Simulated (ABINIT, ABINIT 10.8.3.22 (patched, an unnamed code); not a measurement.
# GaP (F-43m): G0W0 on several meshes in ABINIT

Aim: the GW shift of GaP (F-43m) against the k mesh.

Main program and level: ABINIT 10.8.3.22 (patched build); PBE and many-body steps on it, plane waves.

## (1) The structure

Symmetry: F-43m, No. 216, cubic system. Conventional cell: a = 5.450 Å, b = 5.450 Å, c = 5.450 Å, α = 90.00°, β = 90.00°, γ = 90.00°. Nearest to Ga lie 4 P at 2.36 Å. P has 4 Ga at 2.36 Å nearest. Farther neighbours are not listed.

The cell and positions come from the Crystallography Open Database and are kept as given unless a step says otherwise.

## (2) Empty states on the mesh, 4×4×4 mesh, 110 bands

This step: ABINIT 10.8.3.22 (patched build); DFT, PBE, plane waves, norm-conserving pseudopotentials.

The sums over transitions need many empty states on a uniform mesh; this step solves for them.

Contents of run.abi:

```
acell 3*1.0 Angstrom
rprim 
  0.000000000000 2.725250000000 2.725250000000
  2.725250000000 0.000000000000 2.725250000000
  2.725250000000 2.725250000000 0.000000000000
ntypat 2
znucl 31 15
natom 2
typat 1 2
xred 
  0.000000000000 0.000000000000 0.000000000000
  0.250000000000 0.250000000000 0.250000000000
pp_dirpath "pseudos"
pseudos "Ga.upf, P.upf"
ecut 36
ngkpt 4 4 4
nshiftk 1
shiftk 0 0 0
kptopt 1
chksymbreak 0
iscf -2
irdden 1
istwfk *1
nband 110
nbdbuf 10
tolwfr 1e-09
nstep 60
prtvol 0
indata_prefix "in"
outdata_prefix "out"
tmpdata_prefix "tmp"
```

Launch:

```
abinit run.abi > log
```

Numbers of over 12 decimals in the logs are rounded to 6 here.

The log of the run:

```text
.Version 10.8.3.22 of ABINIT. v10.8.2 released Aug 2026.

 Symmetries : space group F-4 3 m (#216); Bravais cF (face-center cubic)
[... echo of the input left out ...]
== DATASET  1 ==================================================================
-   mpi_nproc: 1, omp_nthreads: -1 (-1 if OMP is not activated)

--- !DatasetInfo
iteration_state: {dtset: 1, }
dimensions: {natom: 2, nkpt: 8, mband: 110, nsppol: 1, nspinor: 1, nspden: 1, mpw: 2832, }
cutoff_energies: {ecut:  36.0, pawecutdg:  -1.0, }
[...]
3.27669    3.30786    3.36472    3.36472    3.36472    3.40183    3.40183    3.41533
   3.41533    3.41533    3.47421    3.47421    3.47421    3.52335    3.52335    3.52335
   3.57875    3.58036    3.58043    3.58131    3.58963    3.61646
 prteigrs : prtvol=0 or 1, do not print more k-points.

== END DATASET(S) ==============================================================
================================================================================

 -outvars: echo values of variables after computation  --------
            nband         110
             nkpt           8
          spgroup         216
 [... the other variables as echoed above ...]

 Calculation completed.
```

Run time: 65 s. Hardware: 1 MPI rank of Arm Neoverse V1, shared host; peak memory 0.1 GiB.

This step gave:

```
gap                                                           : 1.653 eV
k of the valence top                                          : 0, 0, 0
k of the conduction bottom                                    : 0.5, 0.5, 0
least direct gap                                              : 1.817 eV
k points computed                                             : 8
lowest point of the top converged band, above the valence top : 88.9157 eV
```

On this mesh the gap is 1.653 eV.

The density comes from a self-consistent run that is not shown.

## (3) Screening, 4×4×4 mesh, 46 bands, screening to 114.3 eV

The RPA dielectric matrix is built and inverted for each q.

This step: RPA screening on PBE, plane waves, norm-conserving pseudopotentials.

Changes to run.abi since step 2:

```diff
@@ -20,10 +20,11 @@
 chksymbreak 0
-iscf -2
-irdden 1
 istwfk *1
-nband 110
-nbdbuf 10
-tolwfr 1e-09
-nstep 60
-prtvol 0
+occopt 1
+irdwfk 1
+optdriver 3
+nband 46
+ecuteps 4.2
+inclvkb 2
+awtr 1
+symchi 1
 indata_prefix "in"
```

Launch:

```
abinit run.abi > log
```

The log of the run:

```text
.Version 10.8.3.22 of ABINIT. v10.8.2 released Aug 2026.

 Symmetries : space group F-4 3 m (#216); Bravais cF (face-center cubic)
[... echo of the input left out ...]
== DATASET  1 ==================================================================
-   mpi_nproc: 1, omp_nthreads: -1 (-1 if OMP is not activated)

--- !DatasetInfo
iteration_state: {dtset: 1, }
dimensions: {natom: 2, nkpt: 8, mband: 46, nsppol: 1, nspinor: 1, nspden: 1, mpw: 2832, }
cutoff_energies: {ecut:  36.0, pawecutdg:  -1.0, }
electrons: {nelect:   1.80000000E+01, charge:   0.00000000E+00, occopt:   1.00000000E+00, tsmear:   1.00000000E-02, }

 SCREENING: Calculation of the susceptibility and dielectric matrices

 Based on a program developped by R.W. Godby, V. Olevano, G. Onida, and L. Reining.
 Incorporated in ABINIT by V. Olevano, G.-M. Rignanese, and M. Torrent.
.Using double precision arithmetic ; gwpc =  8

[... cell and pseudopotentials left out ...]
--------------------------------------------------------------------------------

 ==== K-mesh for the wavefunctions ====
 Number of points in the irreducible wedge :     8
[... list of points left out ...]
 Together with 24 symmetry operations and time-reversal symmetry
 yields    64 points in the full Brillouin Zone.

 ==== Q-mesh for the screening function ====
 Number of points in the irreducible wedge :     8
[... list of points left out ...]
 Together with 24 symmetry operations and time-reversal symmetry
 yields    64 points in the full Brillouin Zone.

 setmesh: FFT mesh size selected  =    25x   25x   25
          total number of points  =        15625

 vcoul_init : cutoff-mode = AUXILIARY_FUNCTION
 q-points for optical limit:   1
     1)      0.000010    0.000020    0.000030

- screening: taking advantage of time-reversal symmetry
- Maximum band index for partially occupied states nbvw = 9
- Remaining bands to be divided among processors   nbcw = 37
- Number of bands treated by each node ~37

 Number of electrons calculated from density =   18.0000; Expected =   18.0000
 average of density, n =  0.065891
 r_s =    1.5359
 omega_plasma =   24.7610 [eV]

 calculating chi0 at frequencies [eV] :
  1    0.000000E+00    0.000000E+00
  2    0.000000E+00    2.476105E+01

--------------------------------------------------------------------------------
  q-point number  1        q = ( 0.000000, 0.000000, 0.000000) [r.l.u.]
--------------------------------------------------------------------------------
[... chi0 elements left out ...]
 For q-point:  0.000010 0.000020 0.000030
  dielectric constant =  17.9799
  dielectric constant without local fields =  19.5542

  Average fulfillment of the sum rule on Im[epsilon] for q-point    1 :     42.67  [%]
[... wings left out ...]
  q-point number  2        q = ( 0.250000, 0.000000, 0.000000) [r.l.u.]
--------------------------------------------------------------------------------
[... chi0 elements left out ...]
  Average fulfillment of the sum rule on Im[epsilon] for q-point    2 :     54.72  [%]

 [... 6 further q-points ...]
```

Wall time 18 s (1 MPI rank); peak memory 0.17 GiB.

Numbers from this step:

```
ε∞ with local fields, on this mesh, along the program's q direction : 17.98
the same without local fields                                       : 19.55
plasma frequency                                                    : 24.76 eV
plane waves in the screening matrix                                 : 113
```

Local fields lower ε∞ by 8 %. On a Γ-centred mesh this coarse the value itself is usually too large, while a short band sum pulls it down.

## (4) 4×4×4

The self-energy is evaluated for the states that the input lists, and the levels follow from it, in one-shot runs by the linearised quasiparticle equation.

This step: G0W0 on PBE, plane waves, norm-conserving pseudopotentials.

Changes to run.abi since step 3:

```diff
@@ -23,8 +23,17 @@
 irdwfk 1
-optdriver 3
+optdriver 4
 nband 46
+gwcalctyp 0
+ecutsigx 36
+symsigma 1
+nkptgw 2
+kptgw 
+  0.0000000000 0.0000000000 0.0000000000
+  0.5000000000 0.5000000000 0.0000000000
+bdgw 
+  7 13
+  8 11
 ecuteps 4.2
-inclvkb 2
-awtr 1
-symchi 1
+irdscr 1
+ppmodel 1
 indata_prefix "in"
```

Launch:

```
abinit run.abi > log
```

The log of the run:

```text
.Version 10.8.3.22 of ABINIT. v10.8.2 released Aug 2026.

 Symmetries : space group F-4 3 m (#216); Bravais cF (face-center cubic)
[... echo of the input left out ...]
== DATASET  1 ==================================================================
-   mpi_nproc: 1, omp_nthreads: -1 (-1 if OMP is not activated)

--- !DatasetInfo
iteration_state: {dtset: 1, }
dimensions: {natom: 2, nkpt: 8, mband: 46, nsppol: 1, nspinor: 1, nspden: 1, mpw: 2832, }
cutoff_energies: {ecut:  36.0, pawecutdg:  -1.0, }
electrons: {nelect:   1.80000000E+01, charge:   0.00000000E+00, occopt:   1.00000000E+00, tsmear:   1.00000000E-02, }

 SIGMA: Calculation of the GW corrections

 Based on a program developped by R.W. Godby, V. Olevano, G. Onida, and L. Reining.
 Incorporated in ABINIT by V. Olevano, G.-M. Rignanese, and M. Torrent.
.Using double precision arithmetic ; gwpc =  8

[... cell and pseudopotentials left out ...]
--------------------------------------------------------------------------------

 ==== K-mesh for the wavefunctions ====
 Number of points in the irreducible wedge :     8
[... list of points left out ...]
 Together with 24 symmetry operations and time-reversal symmetry
 yields    64 points in the full Brillouin Zone.

 ==== Q-mesh for screening function ====
 Number of points in the irreducible wedge :     8
[... list of points left out ...]
 Together with 24 symmetry operations and time-reversal symmetry
 yields    64 points in the full Brillouin Zone.

 vcoul_init : cutoff-mode = AUXILIARY_FUNCTION
 q-points for optical limit:   1
     1)      0.000010    0.000020    0.000030
 setmesh: FFT mesh size selected  =    40x   40x   40
          total number of points  =        64000

 Number of electrons calculated from density =   18.0000; Expected =   18.0000
 average of density, n =  0.065891
 r_s =    1.5359
 omega_plasma =   24.7610 [eV]

 === KS Band Gaps ===
  >>>> For spin  1
   Minimum direct gap =   1.8169 [eV], located at k-point      :   0.0000  0.0000  0.0000
   Fundamental gap    =   1.6526 [eV], Top of valence bands at :   0.0000  0.0000  0.0000
                                       Bottom of conduction at :   0.5000  0.5000  0.0000
 SIGMA fundamental parameters:
 PLASMON POLE MODEL  1
 number of plane-waves for SigmaX                 2741
 number of plane-waves for SigmaC and W            113
 number of plane-waves for wavefunctions          2741
 number of bands                                    46
 number of independent spin polarizations            1
 number of spinorial components                      1
 number of k-points in IBZ                           8
 number of q-points in IBZ                           8
 number of symmetry operations                      24
 number of k-points in BZ                           64
 number of q-points in BZ                           64
 number of frequencies for dSigma/dE                 9
 frequency step for dSigma/dE [eV]                0.25
 number of omega for Sigma on real axis              0
 max omega for Sigma on real axis  [eV]           0.00
 zcut for avoiding poles [eV]                     0.10

 EPSILON^-1 parameters (SCR file):
 dimension of the eps^-1 matrix on file            113
 dimension of the eps^-1 matrix used               113
 number of plane-waves for wavefunctions          2741
 number of bands                                    46
 number of q-points in IBZ                           8
 number of frequencies                               2
 number of real frequencies                          1
 number of imag frequencies                          1

 matrix elements of self-energy operator (all in [eV])

 Perturbative Calculation

--- !SelfEnergy_ee
iteration_state: {dtset: 1, }
kpoint     : [   0.000,    0.000,    0.000, ]
spin       : 1
KS_gap     :    1.817
QP_gap     :    2.366
Delta_QP_KS:    0.549
data: !SigmaeeData |
     Band     E0 <VxcDFT>   SigX SigC(E0)      Z dSigC/dE  Sig(E)    E-E0       E
        7   4.357 -12.838 -14.651   1.597   0.783  -0.278 -13.007  -0.169   4.188
        8   4.357 -12.838 -14.651   1.597   0.783  -0.278 -13.007  -0.169   4.188
        9   4.357 -12.838 -14.651   1.597   0.783  -0.278 -13.007  -0.169   4.188
       10   6.174 -12.306  -7.906  -3.918   0.788  -0.269 -11.925   0.380   6.554
       11   8.244 -10.862  -6.778  -3.807   0.794  -0.260 -10.642   0.220   8.464
       12   8.244 -10.862  -6.778  -3.807   0.794  -0.260 -10.642   0.220   8.464
       13   8.244 -10.862  -6.778  -3.807   0.794  -0.260 -10.642   0.220   8.464

--- !SelfEnergy_ee
iteration_state: {dtset: 1, }
kpoint     : [   0.500,    0.500,    0.000, ]
spin       : 1
KS_gap     :    4.335
QP_gap     :    5.093
Delta_QP_KS:    0.758
data: !SigmaeeData |
     Band     E0 <VxcDFT>   SigX SigC(E0)      Z dSigC/dE  Sig(E)    E-E0       E
        8   1.674 -11.507 -14.675   2.436   0.772  -0.295 -12.072  -0.565   1.109
        9   1.674 -11.507 -14.675   2.436   0.772  -0.295 -12.072  -0.565   1.109
       10   6.010  -9.355  -5.501  -3.615   0.807  -0.239  -9.162   0.193   6.203
       11   6.179 -10.511  -6.390  -3.667   0.800  -0.250 -10.147   0.363   6.543

== END DATASET(S) ==============================================================
================================================================================

 -outvars: echo values of variables after computation  --------
           etotal      0.0000000000E+00
            nband          46
             nkpt           8
          spgroup         216
 [... the other variables as echoed above ...]

 Calculation completed.
```

Elapsed: 6.8 s, on 1 MPI rank; peak memory 0.18 GiB.

This step gave:

```yaml
g0w0_gap_on_the_points_computed: 2.015 eV
starting_gap_on_the_mesh: 1.653 eV
k_of_the_valence_top: 0, 0, 0
k_of_the_conduction_bottom: 0.5, 0.5, 0
z_at_the_valence_top: 0.783
z_at_the_conduction_bottom: 0.807
least_direct_g0w0_gap_on_the_computed_points: 2.366 eV
```

The gap on the mesh goes from 1.65 eV to 2.02 eV, a correction of +0.36 eV.

## (5) Empty states on the mesh, 6×6×6 mesh, 50 bands

This step: DFT, PBE, plane waves, norm-conserving pseudopotentials.

Changes to run.abi since step 4:

```diff
@@ -15,3 +15,3 @@
 ecut 36
-ngkpt 4 4 4
+ngkpt 6 6 6
 nshiftk 1
@@ -20,20 +20,10 @@
 chksymbreak 0
+iscf -2
+irdden 1
 istwfk *1
-occopt 1
-irdwfk 1
-optdriver 4
-nband 46
-gwcalctyp 0
-ecutsigx 36
-symsigma 1
-nkptgw 2
-kptgw 
-  0.0000000000 0.0000000000 0.0000000000
-  0.5000000000 0.5000000000 0.0000000000
-bdgw 
-  7 13
-  8 11
-ecuteps 4.2
-irdscr 1
-ppmodel 1
+nband 50
+nbdbuf 4
+tolwfr 1e-09
+nstep 60
+prtvol 0
 indata_prefix "in"
```

Launch:

```
abinit run.abi > log
```

The log of the run:

```text
.Version 10.8.3.22 of ABINIT. v10.8.2 released Aug 2026.

 Symmetries : space group F-4 3 m (#216); Bravais cF (face-center cubic)
[... echo of the input left out ...]
== DATASET  1 ==================================================================
-   mpi_nproc: 1, omp_nthreads: -1 (-1 if OMP is not activated)

--- !DatasetInfo
iteration_state: {dtset: 1, }
dimensions: {natom: 2, nkpt: 16, mband: 50, nsppol: 1, nspinor: 1, nspden: 1, mpw: 2838, }
cutoff_energies: {ecut:  36.0, pawecutdg:  -1.0, }
[...]
1.59224    1.59224    1.62637    1.62637    1.62637    1.73208    1.73208    1.73208
   1.78756    1.80857    1.80857    1.80857    1.82721    1.82721    1.82721    1.85157
   1.85158    1.85161
 prteigrs : prtvol=0 or 1, do not print more k-points.

== END DATASET(S) ==============================================================
================================================================================

 -outvars: echo values of variables after computation  --------
            nband          50
             nkpt          16
          spgroup         216
 [... the other variables as echoed above ...]

 Calculation completed.
```

Elapsed: 47 s, on 1 MPI rank; peak memory 0.09 GiB.

This step gave:

```
gap                                                           : 1.653 eV
k of the valence top                                          : 0, 0, 0
k of the conduction bottom                                    : 0.5, 0.5, 0
least direct gap                                              : 1.817 eV
k points computed                                             : 16
lowest point of the top converged band, above the valence top : 44.50 eV
```

On this mesh the gap is 1.653 eV.

## (6) Screening, 6×6×6 mesh, 46 bands, screening to 114.3 eV

This step: RPA screening on PBE, plane waves, norm-conserving pseudopotentials.

Changes to run.abi since step 5:

```diff
@@ -20,10 +20,11 @@
 chksymbreak 0
-iscf -2
-irdden 1
 istwfk *1
-nband 50
-nbdbuf 4
-tolwfr 1e-09
-nstep 60
-prtvol 0
+occopt 1
+irdwfk 1
+optdriver 3
+nband 46
+ecuteps 4.2
+inclvkb 2
+awtr 1
+symchi 1
 indata_prefix "in"
```

Launch:

```
abinit run.abi > log
```

The log of the run:

```text
.Version 10.8.3.22 of ABINIT. v10.8.2 released Aug 2026.

 Symmetries : space group F-4 3 m (#216); Bravais cF (face-center cubic)
[... echo of the input left out ...]
== DATASET  1 ==================================================================
-   mpi_nproc: 1, omp_nthreads: -1 (-1 if OMP is not activated)

--- !DatasetInfo
iteration_state: {dtset: 1, }
dimensions: {natom: 2, nkpt: 16, mband: 46, nsppol: 1, nspinor: 1, nspden: 1, mpw: 2838, }
cutoff_energies: {ecut:  36.0, pawecutdg:  -1.0, }
electrons: {nelect:   1.80000000E+01, charge:   0.00000000E+00, occopt:   1.00000000E+00, tsmear:   1.00000000E-02, }

 SCREENING: Calculation of the susceptibility and dielectric matrices

 Based on a program developped by R.W. Godby, V. Olevano, G. Onida, and L. Reining.
 Incorporated in ABINIT by V. Olevano, G.-M. Rignanese, and M. Torrent.
.Using double precision arithmetic ; gwpc =  8

[... cell and pseudopotentials left out ...]
--------------------------------------------------------------------------------

 ==== K-mesh for the wavefunctions ====
 Number of points in the irreducible wedge :    16
[... list of points left out ...]
 Together with 24 symmetry operations and time-reversal symmetry
 yields   216 points in the full Brillouin Zone.

 ==== Q-mesh for the screening function ====
 Number of points in the irreducible wedge :    16
[... list of points left out ...]
 Together with 24 symmetry operations and time-reversal symmetry
 yields   216 points in the full Brillouin Zone.

 setmesh: FFT mesh size selected  =    25x   25x   25
          total number of points  =        15625

 vcoul_init : cutoff-mode = AUXILIARY_FUNCTION
 q-points for optical limit:   1
     1)      0.000010    0.000020    0.000030

- screening: taking advantage of time-reversal symmetry
- Maximum band index for partially occupied states nbvw = 9
- Remaining bands to be divided among processors   nbcw = 37
- Number of bands treated by each node ~37

 Number of electrons calculated from density =   18.0000; Expected =   18.0000
 average of density, n =  0.065891
 r_s =    1.5359
 omega_plasma =   24.7610 [eV]

 calculating chi0 at frequencies [eV] :
  1    0.000000E+00    0.000000E+00
  2    0.000000E+00    2.476105E+01

--------------------------------------------------------------------------------
  q-point number  1        q = ( 0.000000, 0.000000, 0.000000) [r.l.u.]
--------------------------------------------------------------------------------
[... chi0 elements left out ...]
 For q-point:  0.000010 0.000020 0.000030
  dielectric constant =  12.1812
  dielectric constant without local fields =  13.3906

  Average fulfillment of the sum rule on Im[epsilon] for q-point    1 :     42.80  [%]
[... wings left out ...]
  q-point number  2        q = ( 0.166667, 0.000000, 0.000000) [r.l.u.]
--------------------------------------------------------------------------------
[... chi0 elements left out ...]
  Average fulfillment of the sum rule on Im[epsilon] for q-point    2 :     57.85  [%]

 [... 14 further q-points ...]
```

Run time: 1.8 min. Hardware: 1 MPI rank; peak memory 0.28 GiB.

Numbers from this step:

| Quantity | Value |
| --- | --- |
| ε∞ with local fields, on this mesh, along the program's q direction | 12.18 |
| the same without local fields | 13.39 |
| plasma frequency | 24.76 eV |
| plane waves in the screening matrix | 113 |

(Continued in part 2 of 2.)

[Paths, hosts, dates, memory and timing lines, banners, echoed tables and standing remarks are left out of the program output.]

[Logs are printed without paths, hosts, clocks, repeated set-up lines and the standing remarks that a program may print on its own settings, such as how far it seeks lower states.]

[Runs of the session that timed out or met a known fault of the program may be left out.]

[Hosts, paths, dates, database ids (printed as entryN), source tags and the programs' standing remarks are cut or masked in the printed files.]

[G0W0 gaps are taken among the corrected bands and points alone; a level outside them can change the order at an edge.]

[Where the unnamed code stands beside ABINIT at settings called matched, ABINIT's density can come from a denser mesh and the files from another edition; pairs whose starting gaps differed by over 0.03 eV were left out, so agreement reads better than it is.]
